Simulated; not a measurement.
# Collinear magnetic orders of RbCo2Se2, part 3 of 3

Aim: find out whether RbCo2Se2 carries moments, and which collinear order costs least.

Plane-wave spin-polarised DFT; first run at PBEsol with U = 3.5 eV on Co d; each input names its own settings.

So far, largest site moment (μB): step 2 (run 1 (ferro ++)) 2.10; step 3 (run 2 (antiferro +−)) 2.04; step 5 (run 4 (antiferro q=(0,1/2,0) +−+−)) 2.09.

In doubt: couplings from runs with rigid moments are approximate, which bears on exchange couplings and what follows from them.

## Step 6: Order 5, typed as ferro ++

Level of this step: PBEsol with U = 3.5 eV on Co d; plane-wave spin-polarised DFT, collinear, PAW, self-consistent single point; PAW set soft_1.

The same order again, its shells started from the orbital state of the lowest run.

input.yaml

```yaml
crystal:
  lattice:
    - [-1.958715, 1.958715, 6.976112]
    - [1.958715, -1.958715, 6.976112]
    - [1.958715, 1.958715, -6.976112]
  atoms:
    - { symbol: Rb, position: [0.0, 0.0, 0.0] }
    - { symbol: Co, position: [0.75, 0.25, 0.5], spin: 3.0 }
    - { symbol: Co, position: [0.25, 0.75, 0.5], spin: 3.0 }
    - { symbol: Se, position: [0.344085, 0.344085, 0.0] }
    - { symbol: Se, position: [0.655915, 0.655915, 0.0] }
magnetization:
  spin_polarized: true
kpoints:
  mp_grid: { grid: [10, 10, 10] }
hamiltonian:
  xc: pbesol
  hubbard:
    occupation_matrices:
      a1_more:
        matrix:
          - [0.9834, 0.0047, 0.0, 0.0022, 0.0]
          - [0.0047, 0.9764, 0.0, -0.0024, 0.0]
          - [0.0, 0.0, 0.9824, 0.0, 0.0031]
          - [0.0022, -0.0024, 0.0, 0.9783, 0.0]
          - [0.0, 0.0, 0.0031, 0.0, 0.9877]
      a1_less:
        matrix:
          - [0.9308, -0.1412, 0.0, 0.0398, 0.0]
          - [-0.1412, 0.442, 0.0, 0.1521, 0.0]
          - [0.0, 0.0, 0.2578, 0.0, 0.0657]
          - [0.0398, 0.1521, 0.0, 0.9167, 0.0]
          - [0.0, 0.0, 0.0657, 0.0, 0.2386]
      a2_more:
        matrix:
          - [0.9751, 0.0074, 0.0, -0.0011, 0.0]
          - [0.0074, 0.9673, 0.0, 0.0109, 0.0]
          - [0.0, 0.0, 0.9756, 0.0, 0.0048]
          - [-0.0011, 0.0109, 0.0, 0.9634, 0.0]
          - [0.0, 0.0, 0.0048, 0.0, 0.9742]
      a2_less:
        matrix:
          - [0.9104, 0.0956, 0.0, 0.1048, 0.0]
          - [0.0956, 0.4669, 0.0, -0.3669, 0.0]
          - [0.0, 0.0, 0.3015, 0.0, 0.2987]
          - [0.1048, -0.3669, 0.0, 0.6328, 0.0]
          - [0.0, 0.0, 0.2987, 0.0, 0.6605]
    sites:
      - { site: 1, l: d, u_eff: 3.5, starting_ns: [{ spin: up, occupation_matrix: a1_more }, { spin: down, occupation_matrix: a1_less }] }
      - { site: 2, l: d, u_eff: 3.5, starting_ns: [{ spin: up, occupation_matrix: a2_more }, { spin: down, occupation_matrix: a2_less }] }
    projectors: ortho-atomic
  pseudopotentials: { kind: paw, paw: { folder: soft_1 }, xc_functional: pbe }
scf:
  occupations: { method: fermi_dirac, width: 0.05 }
  lower_state_search: "off"
checkpoint:
  write: ground.run
  compress: false
  write_wavefunctions: false
  write_every: 100000
```

On the command line:

```bash
> dft run input.yaml --threads 4 --pin off --max-ram 8192MiB --backend cpu --events-out ev --progress --plain --runs-dir out
```

Numbers of over 12 decimals in the logs are rounded to 6 here.

The program printed:

```text
[...]
Crystal: 5 atoms, lattice volume = 107.057 Å³
Basis set: ecut = 420 eV, 2139 PW (Γ), FFT grids on a1+a3, a2+a3, a3
Bands: 49, of which v1, the nominal top of the filled ones, is band 38 counted from 1 (37 counted from 0)
Symmetry: 2 space group operations
k-points: 282 of 1000 (time reversal used)
[...]
Free energy (F): -24249.600110 eV
[...]
Internal energy: -24249.588776 eV  (E = F + TS)
E sigma→0 (E₀):  -24249.594443 eV
Entropy (-TS):   -0.011334 eV (-2.267 meV/atom)
Fermi energy:    9.741906 eV
[...]
--- Specified on-site occupations, and those of the state reported ---
  electrons in the specified blocks: 15.5218 specified, 15.5325 found
[...]
Occupation matrices written to <dir>
[key lines of the parts left out:]
SCF converged after 38 iterations
Magnetization: 4.6306 μB (39.8153 up, 35.1847 down)
```

Run time: 2.6 min. Hardware: 4 threads of Intel Xeon 6975P-C (Granite Rapids), shared host; peak memory 2.3 GiB.

The run ends ferromagnetic, with moments up to 2.05 μB, 7.09 meV an atom below the first run in free energy.

It lies 7.09 meV an atom below the earlier run of this order.

Between step 2 and this run (lower state search off and start orbitals matrices of the lowest run) the value for the largest site moment moves from 2.10 μB to 2.05 μB (-3 %).

## Step 7: Run 6 (antiferro +−)

An open shell under U can end in several orbital states, so this order is run again from the occupation matrices of the lowest run so far.

Edit input.yaml of step 6 so:

```diff
@@ -8,3 +8,3 @@
     - { symbol: Co, position: [0.75, 0.25, 0.5], spin: 3.0 }
-    - { symbol: Co, position: [0.25, 0.75, 0.5], spin: 3.0 }
+    - { symbol: Co, position: [0.25, 0.75, 0.5], spin: -3.0 }
     - { symbol: Se, position: [0.344085, 0.344085, 0.0] }
@@ -49,3 +49,3 @@
       - { site: 1, l: d, u_eff: 3.5, starting_ns: [{ spin: up, occupation_matrix: a1_more }, { spin: down, occupation_matrix: a1_less }] }
-      - { site: 2, l: d, u_eff: 3.5, starting_ns: [{ spin: up, occupation_matrix: a2_more }, { spin: down, occupation_matrix: a2_less }] }
+      - { site: 2, l: d, u_eff: 3.5, starting_ns: [{ spin: up, occupation_matrix: a2_less }, { spin: down, occupation_matrix: a2_more }] }
     projectors: ortho-atomic
```

The program printed:

```text
[...]
Crystal: 5 atoms, lattice volume = 107.057 Å³
Basis set: ecut = 420 eV, 2139 PW (Γ), FFT grids on a1+a3, a2+a3, a3
Bands: 49, of which v1, the nominal top of the filled ones, is band 38 counted from 1 (37 counted from 0)
Symmetry: 2 space group operations
k-points: 282 of 1000 (time reversal used)
[...]
Free energy (F): -24249.658711 eV
[...]
Internal energy: -24249.646005 eV  (E = F + TS)
E sigma→0 (E₀):  -24249.652358 eV
Entropy (-TS):   -0.012706 eV (-2.541 meV/atom)
Fermi energy:    9.918782 eV
[...]
--- Specified on-site occupations, and those of the state reported ---
  electrons in the specified blocks: 15.5218 specified, 15.5920 found
[...]
Occupation matrices written to <dir>
[key lines of the parts left out:]
SCF converged after 56 iterations
Magnetization: 0.2842 μB (37.6421 up, 37.3579 down)
```

Wall time 3.9 min (4 threads); peak memory 2.4 GiB.

The program warns that the typed orbital occupations were not kept in this run.

The run ends ferrimagnetic, with moments up to 1.97 μB, 18.8 meV an atom below the first run in free energy.

It lies 37.1 meV an atom below the earlier run of this order.

For the largest site moment, step 3 gave 2.04 μB; this run, with start orbitals matrices of the lowest run, gives 1.97 μB (-4 %).

## Step 8: The states side by side

Lowest of the starts tried; no proof of the ground state. Ranking, by row:

```csv
typed order,final state,order kept,energy over the lowest (meV an atom),energy (meV a magnetic atom),largest moment (μB),net moment (μB a cell),atoms
"antiferro q=(0,1/2,0) +-+-",antiferromagnetic,yes,0,0,2.086,0,10
antiferro +-,ferrimagnetic,yes,10.77,26.93,1.965,0.284,5
ferro ++,ferromagnetic,yes,22.49,56.23,2.049,4.631,5
```

## Step 9: Against a Heisenberg model

Couplings from a run on the lowest state (rigid moments), the nearest shells, then any above a tenth of the largest J:

```csv
pair,distance (Å),mean J (meV),range within the shell (meV)
Co–Co,2.77,1.56,33
Co–Co,3.92,-7.53,15
Co–Co,5.54,0.342,0.022
Co–Co,6.19,-0.124,1.7
Co–Co,6.98,-0.135,0.13
Co–Co,7.51,-0.0160,0.16
Co–Co,7.83,0.295,1.1
Co–Co,8.00,-0.00730,0.12
```

With E = −Σ J e·e over ordered pairs, summed pair by pair out to 10.49 Å, the orders cost (meV a magnetic atom):

```csv
typed order,self-consistent,from the couplings
"antiferro q=(0,1/2,0) +-+-",0.0,0.0
antiferro +-,26.9,89.9
ferro ++,56.2,80.3
```

## Step 10: What came out

| Property | Result |
| --- | --- |
| lowest state found | antiferromagnetic (typed antiferro q=(0,1/2,0) +−+−) |
| largest site moment in that state | 2.09 μB |
| net moment a cell in that state | 0 μB |
| next state | ferrimagnetic, 26.9 meV a magnetic atom higher |

In words: Of the runs that finished, the antiferromagnetic state from the start «antiferro q=(0,1/2,0) +−+−» lies lowest, with moments up to 2.09 μB, 27 meV a magnetic atom below the next, a ferrimagnetic state. A coupling run on the lowest state with moments reads a negative rotation (-16 meV a cell at q = (0.10, -0.40, 0.20) of its cell, a point of a coarse mesh), so another order, collinear or not, may lie lower; for orders in the ranking the self-consistent energies outweigh this reading. Some runs did not keep the orbital occupations they were started from; how far that moves their energies was not tested. The couplings rank the orders otherwise than the self-consistent runs; why was not tested. Not in the ranking, since the run did not finish: «antiferro q=(0,0,1/2) +−+−».

To bear in mind: Only free energies at a smearing of 0.05 eV are compared; with states at the Fermi level the differences shift at zero width. Only 3 distinct end states were reached, which is no proof of the ground state: further patterns and wavevectors are not in the ranking. The cell is a computed entry of a database, at its computed volume; whether it is the phase that this substance takes at low temperature was not checked, so the results belong to this structure alone. The program's own search for lower states was off in the run that this rests on.

[Logs and program files are shortened in this print: banners, set-up blocks, solver, clock and traceback lines can be left out without a mark of their own.]

[Logs are printed without paths, hosts, clocks, repeated set-up lines and the standing remarks that a program may print on its own settings, such as how far it seeks lower states.]

[Hosts, paths, dates, database ids (printed as entryN), source tags and the programs' standing remarks are cut or masked in the printed files.]

[Where a cell is said to come from a database of computed structures, the database is the Materials Project.]
